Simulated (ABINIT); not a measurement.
# Quasiparticle gap of CsSnBr3 (Pm-3m) in ABINIT, part 2 of 3

Wanted: ground state, empty states, screening and self-energy for CsSnBr3 (Pm-3m).

ABINIT 10.8.3; PBE and many-body steps on it, plane waves. Known limits of the many-body steps: not at the basis limit; exchange with frozen shells missing; screening runs away on this mesh; no spin-orbit coupling; coarse k mesh.

So far. Step 2 (Ground state): The gap is direct, at (0.500, 0.500, 0.500).

**3. Bands along the symmetry lines**

Level of this step: DFT, PBE, plane waves, norm-conserving pseudopotentials (ABINIT).

Levels along a band path, at the cheap level, show where the edges lie and whether the meshes to come will hold them.

Contents of run.abi:

```
acell 3*1.0 Angstrom
rprim 
  5.784800000000 0.000000000000 0.000000000000
  0.000000000000 5.784800000000 0.000000000000
  0.000000000000 0.000000000000 5.784800000000
ntypat 3
znucl 55 50 35
natom 5
typat 1 2 3 3 3
xred 
  0.000000000000 0.000000000000 0.000000000000
  0.500000000000 0.500000000000 0.500000000000
  0.500000000000 0.000000000000 0.500000000000
  0.500000000000 0.500000000000 0.000000000000
  0.000000000000 0.500000000000 0.500000000000
pp_dirpath "pseudos"
pseudos "Cs.upf, Sn.upf, Br.upf"
ecut 32
iscf -2
irdden 1
kptopt 0
nkpt 50
kpt 
  0.00000000 0.00000000 0.00000000
  0.00000000 0.06250000 0.00000000
  0.00000000 0.12500000 0.00000000
  0.00000000 0.18750000 0.00000000
  0.00000000 0.25000000 0.00000000
  0.00000000 0.31250000 0.00000000
  0.00000000 0.37500000 0.00000000
  0.00000000 0.43750000 0.00000000
  0.00000000 0.50000000 0.00000000
  0.06250000 0.50000000 0.00000000
  0.12500000 0.50000000 0.00000000
  0.18750000 0.50000000 0.00000000
  0.25000000 0.50000000 0.00000000
  0.31250000 0.50000000 0.00000000
  0.37500000 0.50000000 0.00000000
  0.43750000 0.50000000 0.00000000
  0.50000000 0.50000000 0.00000000
  0.43750000 0.43750000 0.00000000
  0.37500000 0.37500000 0.00000000
  0.31250000 0.31250000 0.00000000
  0.25000000 0.25000000 0.00000000
  0.18750000 0.18750000 0.00000000
  0.12500000 0.12500000 0.00000000
  0.06250000 0.06250000 0.00000000
  0.00000000 0.00000000 0.00000000
  0.06250000 0.06250000 0.06250000
  0.12500000 0.12500000 0.12500000
  0.18750000 0.18750000 0.18750000
  0.25000000 0.25000000 0.25000000
  0.31250000 0.31250000 0.31250000
  0.37500000 0.37500000 0.37500000
  0.43750000 0.43750000 0.43750000
  0.50000000 0.50000000 0.50000000
  0.43750000 0.50000000 0.43750000
  0.37500000 0.50000000 0.37500000
  0.31250000 0.50000000 0.31250000
  0.25000000 0.50000000 0.25000000
  0.18750000 0.50000000 0.18750000
  0.12500000 0.50000000 0.12500000
  0.06250000 0.50000000 0.06250000
  0.00000000 0.50000000 0.00000000
  0.50000000 0.50000000 0.50000000
  0.50000000 0.50000000 0.43750000
  0.50000000 0.50000000 0.37500000
  0.50000000 0.50000000 0.31250000
  0.50000000 0.50000000 0.25000000
  0.50000000 0.50000000 0.18750000
  0.50000000 0.50000000 0.12500000
  0.50000000 0.50000000 0.06250000
  0.50000000 0.50000000 0.00000000
istwfk *1
nband 29
nbdbuf 2
tolwfr 1e-08
nstep 40
prtwf 0
prtvol 0
indata_prefix "in"
outdata_prefix "out"
tmpdata_prefix "tmp"
```

Launch:

```bash
$ OMP_NUM_THREADS=1 mpirun -n 8 abinit run.abi > log
```

Numbers of over 12 decimals in the logs are rounded to 6 here.

The program printed:

```text
.Version 10.8.3 of ABINIT. v10.8.2 released Aug 2026.

 Symmetries : space group Pm -3 m (#221); Bravais cP (primitive cubic)
[... echo of the input left out ...]
== DATASET  1 ==================================================================
-   mpi_nproc: 8, omp_nthreads: 1 (-1 if OMP is not activated)

--- !DatasetInfo
iteration_state: {dtset: 1, }
dimensions: {natom: 5, nkpt: 50, mband: 29, nsppol: 1, nspinor: 1, nspden: 1, mpw: 11360, }
cutoff_energies: {ecut:  32.0, pawecutdg:  -1.0, }
electrons: {nelect:   4.40000000E+01, charge:   0.00000000E+00, occopt:   1.00000000E+00, tsmear:   1.00000000E-02, }

 Real(R)+Recip(G) space primitive vectors, cartesian coordinates (Bohr,Bohr^-1):
 R(1)= 10.9316877  0.0000000  0.0000000  G(1)=  0.0914772  0.0000000  0.0000000
 R(2)=  0.0000000 10.9316877  0.0000000  G(2)=  0.0000000  0.0914772  0.0000000
 R(3)=  0.0000000  0.0000000 10.9316877  G(3)=  0.0000000  0.0000000  0.0914772
 Unit cell volume ucvol=  1.3063563E+03 bohr^3
 Angles (23,13,12)=  9.00000000E+01  9.00000000E+01  9.00000000E+01 degrees

 getcut: wavevector=  0.0000  0.0000  0.0000  ngfft=  60  60  60
         ecut(hartree)=     32.000   => boxcut(ratio)=   2.15538

--- Pseudopotential description ------------------------------------------------
- Cs Generated using ONCVPSP code by D. R. Hamann
- 55.00000   9.00000  171031                  znucl, zion, pspdat
12 -101130 3 -1 2414                          pspcod,pspxc,lmax,lloc,mmax
     nproj     2     2     2     2
  pspatm : epsatm=   22.81663564
         --- l  ekb(1:nproj) -->
             0    6.176104    0.756334
             1    6.263084    0.786397
             2    3.737592    0.906929
[...]
pspatm: atomic psp has been read  and splines computed

- Sn Generated using ONCVPSP code by D. R. Hamann
- 50.00000  14.00000  171031                  znucl, zion, pspdat
12 -101130 2 -1 1628                          pspcod,pspxc,lmax,lloc,mmax
     nproj     2     2     2     0
  pspatm : epsatm=   32.65096381
         --- l  ekb(1:nproj) -->
[...]
pspatm: atomic psp has been read  and splines computed

- Br Generated using ONCVPSP code by D. R. Hamann
- 35.00000   7.00000  171031                  znucl, zion, pspdat
12 -101130 2 -1 1098                          pspcod,pspxc,lmax,lloc,mmax
     nproj     2     2     2     0
  pspatm : epsatm=   11.64859065
         --- l  ekb(1:nproj) -->
[...]
pspatm: atomic psp has been read  and splines computed

--------------------------------------------------------------------------------

================================================================================
 prteigrs : about to open file out_EIG
 Non-SCF case, kpt    1 (  0.00000  0.00000  0.00000), residuals and eigenvalues=
  3.53E-09  5.87E-09  8.62E-09  4.88E-09  5.96E-09  7.45E-09  5.98E-09  5.45E-09
[...]
Non-SCF case, kpt   50 (  0.50000  0.50000  0.00000), residuals and eigenvalues=
[...]
-1.9276E-01 -7.8057E-02 -4.0106E-02 -1.4310E-02 -1.4310E-02 -1.3695E-02
 -1.2872E-02 -1.2872E-02  1.5854E-02  7.7633E-02  1.4886E-01  1.4886E-01
[...]
--- !ResultsGS
iteration_state: {dtset: 1, }
comment   : Summary of ground state results
lattice_vectors:
- [ 10.9316877,   0.0000000,   0.0000000, ]
- [  0.0000000,  10.9316877,   0.0000000, ]
- [  0.0000000,   0.0000000,  10.9316877, ]
lattice_lengths: [  10.93169,   10.93169,   10.93169, ]
lattice_angles: [ 90.000,  90.000,  90.000, ] # degrees, (23, 13, 12)
lattice_volume:   1.3063563E+03
convergence: {deltae:  0.000E+00, res2:  0.000E+00, residm:  9.996E-09, diffor:  0.000E+00, }
etotal    :  -1.49608232E+02
entropy   :   0.00000000E+00
fermie    :   1.15479410E-01
cartesian_stress_tensor: null
pressure_GPa: null
xred      :
- [  0.0000E+00,   0.0000E+00,   0.0000E+00, Cs]
- [  5.0000E-01,   5.0000E-01,   5.0000E-01, Sn]
- [  5.0000E-01,   0.0000E+00,   5.0000E-01, Br]
- [  5.0000E-01,   5.0000E-01,   0.0000E+00, Br]
- [  0.0000E+00,   5.0000E-01,   5.0000E-01, Br]
cartesian_forces: null
force_length_stats: {min: null, max: null, mean: null, }

 Integrated electronic density in atomic spheres:
 ------------------------------------------------
 Atom  Sphere_radius  Integrated_density
[...]
================================================================================

 ----iterations are completed or convergence reached----

 Mean square residual over all n,k,spin=   71.589E-10; max=  99.964E-10
 reduced coordinates (array xred) for    5 atoms
[...]
0.500000000000      0.500000000000      0.000000000000
       0.000000000000      0.500000000000      0.500000000000

 cartesian coordinates (angstrom) at end:
    1      0.000000     0.000000     0.000000
    2      2.892400     2.892400     2.892400
    3      2.892400     0.000000     2.892400
    4      2.892400     2.892400     0.000000
    5      0.000000     2.892400     2.892400
 length scales=  1.889726125908  1.889726125908  1.889726125908 bohr
              =  1.000000000000  1.000000000000  1.000000000000 angstroms
 prteigrs : about to open file out_EIG
 Eigenvalues (hartree) for nkpt=  50  k points:
 kpt#   1, nband= 29, wtk=  1.00000, kpt=  0.0000  0.0000  0.0000 (reduced coord)
[...]
kpt#   2, nband= 29, wtk=  1.00000, kpt=  0.0000  0.0625  0.0000 (reduced coord)
[...]
kpt#   3, nband= 29, wtk=  1.00000, kpt=  0.0000  0.1250  0.0000 (reduced coord)
[...]
kpt#  49, nband= 29, wtk=  1.00000, kpt=  0.5000  0.5000  0.0625 (reduced coord)
[...]
0.25107    0.27503    0.28646    0.29224    0.30066
 kpt#  50, nband= 29, wtk=  1.00000, kpt=  0.5000  0.5000  0.0000 (reduced coord)
[...]
-0.45514   -0.22383   -0.22383   -0.22241   -0.19276   -0.07806   -0.04011   -0.01431
  -0.01431   -0.01370   -0.01287   -0.01287    0.01585    0.07763    0.14886    0.14886
   0.25818    0.27140    0.28744    0.29373    0.30597

== END DATASET(S) ==============================================================
================================================================================

 -outvars: echo values of variables after computation  --------
            nband          29
             nkpt          50
          spgroup         221
 [... the other variables as echoed above ...]

 Calculation completed.
```

Elapsed: 73 s, on 8 MPI ranks of Arm Neoverse V1, shared host; peak memory 0.9 GiB.

This step gave:

| Property | Result |
| --- | --- |
| gap | 0.3543 eV |
| k of the valence top | 0.5, 0.5, 0.5 |
| k of the conduction bottom | 0.5, 0.5, 0.5 |
| least direct gap | 0.3543 eV |

The gap is 0.354 eV, as in the run before at this level.

Electronic bands along the path, in eV, zero at the top of the highest filled band:

| point | band 19 | band 20 | band 21 | band 22 | band 23 | band 24 | band 25 | band 26 |
| --- | --- | --- | --- | --- | --- | --- | --- | --- |
| Γ | -3.22 | -3.07 | -3.07 | -3.07 | 2.09 | 3.08 | 3.08 | 3.73 |
| halfway | -3.29 | -3.15 | -3.15 | -2.95 | 2.69 | 3.17 | 3.48 | 3.55 |
| X | -3.37 | -3.20 | -3.20 | -2.11 | 1.39 | 3.55 | 4.17 | 4.18 |
| halfway | -3.34 | -3.26 | -2.94 | -1.82 | 1.15 | 2.75 | 4.02 | 4.03 |
| M | -3.49 | -3.49 | -2.71 | -1.03 | 0.91 | 0.91 | 3.88 | 4.24 |
| halfway | -3.26 | -3.21 | -2.97 | -2.73 | 2.80 | 2.90 | 3.30 | 3.83 |
| Γ | -3.22 | -3.07 | -3.07 | -3.07 | 2.09 | 3.08 | 3.08 | 3.73 |
| halfway | -2.99 | -2.99 | -2.97 | -2.58 | 2.53 | 2.53 | 2.81 | 3.59 |
| R | -2.70 | -2.70 | -2.70 | 0.00 | 0.35 | 0.35 | 0.35 | 3.57 |
| halfway | -3.07 | -3.00 | -2.89 | -1.63 | 0.90 | 2.34 | 2.63 | 3.90 |
| X | -3.37 | -3.20 | -3.20 | -2.11 | 1.39 | 3.55 | 4.17 | 4.18 |
| jump to R | -2.70 | -2.70 | -2.70 | 0.00 | 0.35 | 0.35 | 0.35 | 3.57 |
| halfway | -2.99 | -2.99 | -2.70 | -0.85 | 0.64 | 0.64 | 2.32 | 4.04 |
| M | -3.49 | -3.49 | -2.71 | -1.03 | 0.91 | 0.91 | 3.88 | 4.24 |

**4. Empty states on the mesh, 2×2×2 mesh, 184 bands**

The sums over transitions need many empty states on a uniform mesh; this step solves for them.

Contents of run.abi:

```
acell 3*1.0 Angstrom
rprim 
  5.784800000000 0.000000000000 0.000000000000
  0.000000000000 5.784800000000 0.000000000000
  0.000000000000 0.000000000000 5.784800000000
ntypat 3
znucl 55 50 35
natom 5
typat 1 2 3 3 3
xred 
  0.000000000000 0.000000000000 0.000000000000
  0.500000000000 0.500000000000 0.500000000000
  0.500000000000 0.000000000000 0.500000000000
  0.500000000000 0.500000000000 0.000000000000
  0.000000000000 0.500000000000 0.500000000000
pp_dirpath "pseudos"
pseudos "Cs.upf, Sn.upf, Br.upf"
ecut 32
ngkpt 2 2 2
nshiftk 1
shiftk 0 0 0
kptopt 1
chksymbreak 0
iscf -2
irdden 1
istwfk *1
nband 184
nbdbuf 16
tolwfr 1e-09
nstep 60
prtvol 0
indata_prefix "in"
outdata_prefix "out"
tmpdata_prefix "tmp"
```

The program printed:

```text
.Version 10.8.3 of ABINIT. v10.8.2 released Aug 2026.

 Symmetries : space group Pm -3 m (#221); Bravais cP (primitive cubic)
[... echo of the input left out ...]
== DATASET  1 ==================================================================
-   mpi_nproc: 8, omp_nthreads: 1 (-1 if OMP is not activated)
-    --> not optimal distribution: autoparal keyword recommended in input file <--

--- !DatasetInfo
iteration_state: {dtset: 1, }
dimensions: {natom: 5, nkpt: 4, mband: 184, nsppol: 1, nspinor: 1, nspden: 1, mpw: 11360, }
cutoff_energies: {ecut:  32.0, pawecutdg:  -1.0, }
electrons: {nelect:   4.40000000E+01, charge:   0.00000000E+00, occopt:   1.00000000E+00, tsmear:   1.00000000E-02, }

 Real(R)+Recip(G) space primitive vectors, cartesian coordinates (Bohr,Bohr^-1):
 R(1)= 10.9316877  0.0000000  0.0000000  G(1)=  0.0914772  0.0000000  0.0000000
 R(2)=  0.0000000 10.9316877  0.0000000  G(2)=  0.0000000  0.0914772  0.0000000
 R(3)=  0.0000000  0.0000000 10.9316877  G(3)=  0.0000000  0.0000000  0.0914772
 Unit cell volume ucvol=  1.3063563E+03 bohr^3
 Angles (23,13,12)=  9.00000000E+01  9.00000000E+01  9.00000000E+01 degrees

 getcut: wavevector=  0.0000  0.0000  0.0000  ngfft=  60  60  60
         ecut(hartree)=     32.000   => boxcut(ratio)=   2.15538

--- Pseudopotential description ------------------------------------------------
- Cs Generated using ONCVPSP code by D. R. Hamann
- 55.00000   9.00000  171031                  znucl, zion, pspdat
12 -101130 3 -1 2414                          pspcod,pspxc,lmax,lloc,mmax
     nproj     2     2     2     2
  pspatm : epsatm=   22.81663564
         --- l  ekb(1:nproj) -->
             0    6.176104    0.756334
             1    6.263084    0.786397
             2    3.737592    0.906929
[...]
pspatm: atomic psp has been read  and splines computed

- Sn Generated using ONCVPSP code by D. R. Hamann
- 50.00000  14.00000  171031                  znucl, zion, pspdat
12 -101130 2 -1 1628                          pspcod,pspxc,lmax,lloc,mmax
     nproj     2     2     2     0
  pspatm : epsatm=   32.65096381
         --- l  ekb(1:nproj) -->
[...]
pspatm: atomic psp has been read  and splines computed

- Br Generated using ONCVPSP code by D. R. Hamann
- 35.00000   7.00000  171031                  znucl, zion, pspdat
12 -101130 2 -1 1098                          pspcod,pspxc,lmax,lloc,mmax
     nproj     2     2     2     0
  pspatm : epsatm=   11.64859065
         --- l  ekb(1:nproj) -->
[...]
pspatm: atomic psp has been read  and splines computed

--------------------------------------------------------------------------------

================================================================================
 prteigrs : about to open file out_EIG
 Non-SCF case, kpt    1 (  0.00000  0.00000  0.00000), residuals and eigenvalues=
  2.46E-10  3.90E-10  8.02E-10  2.94E-10  8.59E-10  9.26E-10  3.72E-10  2.80E-10
  6.63E-10  2.19E-10  4.08E-10  9.64E-10  1.64E-10  1.81E-10  3.69E-10  4.92E-10
  2.66E-10  4.79E-10  9.67E-10  1.76E-10  5.34E-10  7.21E-10  2.64E-10  1.58E-10
[...]
-7.0848E-01 -7.0550E-01 -7.0550E-01 -7.0441E-01 -7.0441E-01 -7.0441E-01
 -4.6856E-01 -4.4757E-01 -4.4757E-01 -2.2345E-01 -2.2345E-01 -2.2345E-01
 -1.1906E-01 -8.7392E-02 -8.7392E-02 -8.7392E-02 -2.8858E-03 -2.8858E-03
[...]
1.6327E+00  1.6327E+00  1.6385E+00  1.6495E+00  1.6495E+00  1.6495E+00
  1.6853E+00  1.6853E+00  1.6853E+00  1.7400E+00  1.7400E+00  1.7400E+00
  1.7882E+00  1.7936E+00  1.7967E+00  1.7977E+00
 prteigrs : prtvol=0 or 1, do not print more k-points.

--- !ResultsGS
iteration_state: {dtset: 1, }
comment   : Summary of ground state results
lattice_vectors:
- [ 10.9316877,   0.0000000,   0.0000000, ]
- [  0.0000000,  10.9316877,   0.0000000, ]
- [  0.0000000,   0.0000000,  10.9316877, ]
lattice_lengths: [  10.93169,   10.93169,   10.93169, ]
lattice_angles: [ 90.000,  90.000,  90.000, ] # degrees, (23, 13, 12)
lattice_volume:   1.3063563E+03
convergence: {deltae:  0.000E+00, res2:  0.000E+00, residm:  9.934E-10, diffor:  0.000E+00, }
etotal    :  -1.49608232E+02
entropy   :   0.00000000E+00
fermie    :   1.15479410E-01
cartesian_stress_tensor: null
pressure_GPa: null
xred      :
- [  0.0000E+00,   0.0000E+00,   0.0000E+00, Cs]
- [  5.0000E-01,   5.0000E-01,   5.0000E-01, Sn]
- [  5.0000E-01,   0.0000E+00,   5.0000E-01, Br]
- [  5.0000E-01,   5.0000E-01,   0.0000E+00, Br]
- [  0.0000E+00,   5.0000E-01,   5.0000E-01, Br]
cartesian_forces: null
force_length_stats: {min: null, max: null, mean: null, }

 Integrated electronic density in atomic spheres:
 ------------------------------------------------
 Atom  Sphere_radius  Integrated_density
[...]
================================================================================

 ----iterations are completed or convergence reached----

 Mean square residual over all n,k,spin=   51.152E-11; max=  99.341E-11
 reduced coordinates (array xred) for    5 atoms
[...]
0.500000000000      0.500000000000      0.000000000000
       0.000000000000      0.500000000000      0.500000000000

 cartesian coordinates (angstrom) at end:
    1      0.000000     0.000000     0.000000
    2      2.892400     2.892400     2.892400
    3      2.892400     0.000000     2.892400
    4      2.892400     2.892400     0.000000
    5      0.000000     2.892400     2.892400
 length scales=  1.889726125908  1.889726125908  1.889726125908 bohr
              =  1.000000000000  1.000000000000  1.000000000000 angstroms
 prteigrs : about to open file out_EIG
 Eigenvalues (hartree) for nkpt=   4  k points:
 kpt#   1, nband=184, wtk=  0.12500, kpt=  0.0000  0.0000  0.0000 (reduced coord)
[...]
1.63265    1.63265    1.63850    1.64948    1.64948    1.64948    1.68526    1.68526
   1.68526    1.73995    1.73996    1.73999    1.78816    1.79360    1.79670    1.79773
 prteigrs : prtvol=0 or 1, do not print more k-points.

== END DATASET(S) ==============================================================
================================================================================

 -outvars: echo values of variables after computation  --------
            nband         184
             nkpt           4
          spgroup         221
 [... the other variables as echoed above ...]

 Calculation completed.
```

Run time: 1.8 min. Hardware: 8 MPI ranks; peak memory 0.85 GiB.

This step gave:

| Item | Value |
| --- | --- |
| gap | 0.3543 eV |
| k of the valence top | 0.5, 0.5, 0.5 |
| k of the conduction bottom | 0.5, 0.5, 0.5 |
| least direct gap | 0.3543 eV |
| k points computed | 4 |
| lowest point of the top converged band, above the valence top | 41.28 eV |

On this mesh the gap is 0.354 eV.

**5. Screening, 2×2×2 mesh, 168 bands, screening to 108.8 eV**

The RPA dielectric matrix is built and inverted for each q.

This step: RPA screening on PBE, plane waves, norm-conserving pseudopotentials.

Changes to run.abi since step 4:

```diff
@@ -23,10 +23,11 @@
 chksymbreak 0
-iscf -2
-irdden 1
 istwfk *1
-nband 184
-nbdbuf 16
-tolwfr 1e-09
-nstep 60
-prtvol 0
+occopt 1
+irdwfk 1
+optdriver 3
+nband 168
+ecuteps 4
+inclvkb 2
+awtr 1
+symchi 1
 indata_prefix "in"
```

The program printed:

```text
.Version 10.8.3 of ABINIT. v10.8.2 released Aug 2026.

 Symmetries : space group Pm -3 m (#221); Bravais cP (primitive cubic)
[... echo of the input left out ...]
== DATASET  1 ==================================================================
-   mpi_nproc: 8, omp_nthreads: 1 (-1 if OMP is not activated)

--- !DatasetInfo
iteration_state: {dtset: 1, }
dimensions: {natom: 5, nkpt: 4, mband: 168, nsppol: 1, nspinor: 1, nspden: 1, mpw: 11360, }
cutoff_energies: {ecut:  32.0, pawecutdg:  -1.0, }
electrons: {nelect:   4.40000000E+01, charge:   0.00000000E+00, occopt:   1.00000000E+00, tsmear:   1.00000000E-02, }

 SCREENING: Calculation of the susceptibility and dielectric matrices

 Based on a program developped by R.W. Godby, V. Olevano, G. Onida, and L. Reining.
 Incorporated in ABINIT by V. Olevano, G.-M. Rignanese, and M. Torrent.
.Using double precision arithmetic ; gwpc =  8

[... cell and pseudopotentials left out ...]
--------------------------------------------------------------------------------

 ==== K-mesh for the wavefunctions ====
 Number of points in the irreducible wedge :     4
[... list of points left out ...]
 Together with 48 symmetry operations and time-reversal symmetry
 yields     8 points in the full Brillouin Zone.

 ==== Q-mesh for the screening function ====
 Number of points in the irreducible wedge :     4
[... list of points left out ...]
 Together with 48 symmetry operations and time-reversal symmetry
 yields     8 points in the full Brillouin Zone.

 setmesh: FFT mesh size selected  =    40x   40x   40
          total number of points  =        64000

 vcoul_init : cutoff-mode = AUXILIARY_FUNCTION
 q-points for optical limit:   1
     1)      0.000010    0.000020    0.000030

- screening: taking advantage of time-reversal symmetry
- Maximum band index for partially occupied states nbvw = 22
- Remaining bands to be divided among processors   nbcw = 146
- Number of bands treated by each node ~18

 Number of electrons calculated from density =   44.0000; Expected =   44.0000
 average of density, n =  0.033681
 r_s =    1.9209
 omega_plasma =   17.7032 [eV]

 calculating chi0 at frequencies [eV] :
  1    0.000000E+00    0.000000E+00
  2    0.000000E+00    1.770317E+01

--------------------------------------------------------------------------------
  q-point number  1        q = ( 0.000000, 0.000000, 0.000000) [r.l.u.]
--------------------------------------------------------------------------------
[... chi0 elements left out ...]
 For q-point:  0.000010 0.000020 0.000030
  dielectric constant = 290.9880
  dielectric constant without local fields = 391.3824

  Average fulfillment of the sum rule on Im[epsilon] for q-point    1 :     73.15  [%]
[... wings left out ...]
  q-point number  2        q = ( 0.500000, 0.000000, 0.000000) [r.l.u.]
--------------------------------------------------------------------------------
[... chi0 elements left out ...]
  Average fulfillment of the sum rule on Im[epsilon] for q-point    2 :     80.57  [%]

 [... 2 further q-points ...]
```

Wall time 31 s (8 MPI ranks); peak memory 3.1 GiB; 4.1 min of CPU time.

Numbers from this step:

```yaml
eps_infinity_with_local_fields_on_this_mesh_along_the_program_s_q_direction: 291.0
the_same_without_local_fields: 391.4
plasma_frequency: 17.70 eV
plane_waves_in_the_screening_matrix: 485
```

Local fields lower ε∞ by 26 %. The value itself is an artefact of the mesh, where one narrow direct gap carries too much weight.

(Part 2 of 3 ends here.)

[Paths, hosts, dates, memory and timing lines, banners, echoed tables and standing remarks are left out of the program output.]

[Logs are printed without paths, hosts, clocks, repeated set-up lines and the standing remarks that a program may print on its own settings, such as how far it seeks lower states.]

[Runs of the session that timed out or met a known fault of the program may be left out.]

[Hosts, paths, dates, database ids (printed as entryN), source tags and the programs' standing remarks are cut or masked in the printed files.]

[G0W0 gaps are taken among the corrected bands and points alone; a level outside them can change the order at an edge.]

[Where the unnamed code stands beside ABINIT at settings called matched, ABINIT's density can come from a denser mesh and the files from another edition; pairs whose starting gaps differed by over 0.03 eV were left out, so agreement reads better than it is.]
